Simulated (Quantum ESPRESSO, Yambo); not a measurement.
Related calculations, starting from CdTe (F-43m).

```xyz
2
Lattice="0.0000 3.2400 3.2400 3.2400 0.0000 3.2400 3.2400 3.2400 0.0000" Properties=species:S:1:pos:R:3 pbc="T T T"
Cd    0.0000    0.0000    0.0000
Te    1.6200    1.6200    1.6200
```

The cell and positions come from the Crystallography Open Database and are kept as given unless a step says otherwise. Spin-orbit coupling is left out unless a run names it.

G0W0 on PBE (4×4×4 mesh, Godby-Needs plasmon pole) with the bands raised and the other setting held. Program: Yambo 5.3.0.

```
                             run  1000 / bands  G0W0 gap (eV)
305 bands, screening to 149.7 eV         3.279          1.561
225 bands, screening to 149.7 eV         4.444          1.557
 93 bands, screening to 149.7 eV         10.75          1.525
 57 bands, screening to 149.7 eV         17.54          1.599
 38 bands, screening to 149.7 eV         26.32          1.639
```

**Question.** Fit the values against 1000 / bands by a straight line and predict the withheld run, 153 bands, screening to 149.7 eV (1000 / bands = 6.536). How good is the prediction?

Least squares: the means are x = 12.47 and y = 1.576 eV; Σ(x − x̄)(y − ȳ) = 1.373 and Σ(x − x̄)² = 369.3, so the slope is 0.003717.

G0W0: 1.530 +0.00372 x eV, with an r.m.s. residual of 0.023 eV. It predicts 1.554 eV; the run gave 1.544 eV, a miss of −0.010 eV, 9 % of the range of the series. The form holds roughly.

With all rows in place the slope between neighbours lies between -0.006011 and +0.01084, so the series is no line and its intercept is not to be trusted.

Bands and cutoff are coupled, so one setting never gives the basis limit.

Limits: not at the basis limit; no spin-orbit coupling; coarse k mesh.

Measured cost of this study's runs, whether or not they are used above (PBE, CdTe, 2 atoms, cutoff 94 Ry), all on 4 MPI ranks of Arm Neoverse V1, shared host:

| program | run | k-mesh | bands | wall time |
| --- | --- | --- | --- | --- |
| Quantum ESPRESSO's pw.x | SCF | 6×6×6 | – | 18 s |
| Quantum ESPRESSO's pw.x | states at fixed density | 4×4×4 | 305 | 68 s |

Each time is that of one step. Some steps read the files of earlier runs, which need not all be listed here.

[Paths, hosts, dates, memory and timing lines, banners, echoed tables and standing remarks are left out of the program output.]

[Logs are printed without paths, hosts, clocks, repeated set-up lines and the standing remarks that a program may print on its own settings, such as how far it seeks lower states.]

[Runs of the session that timed out or met a known fault of the program may be left out.]

[Hosts, paths, dates, database ids (printed as entryN), source tags and the programs' standing remarks are cut or masked in the printed files.]

[This study's Quantum ESPRESSO runs used version 7.5.]
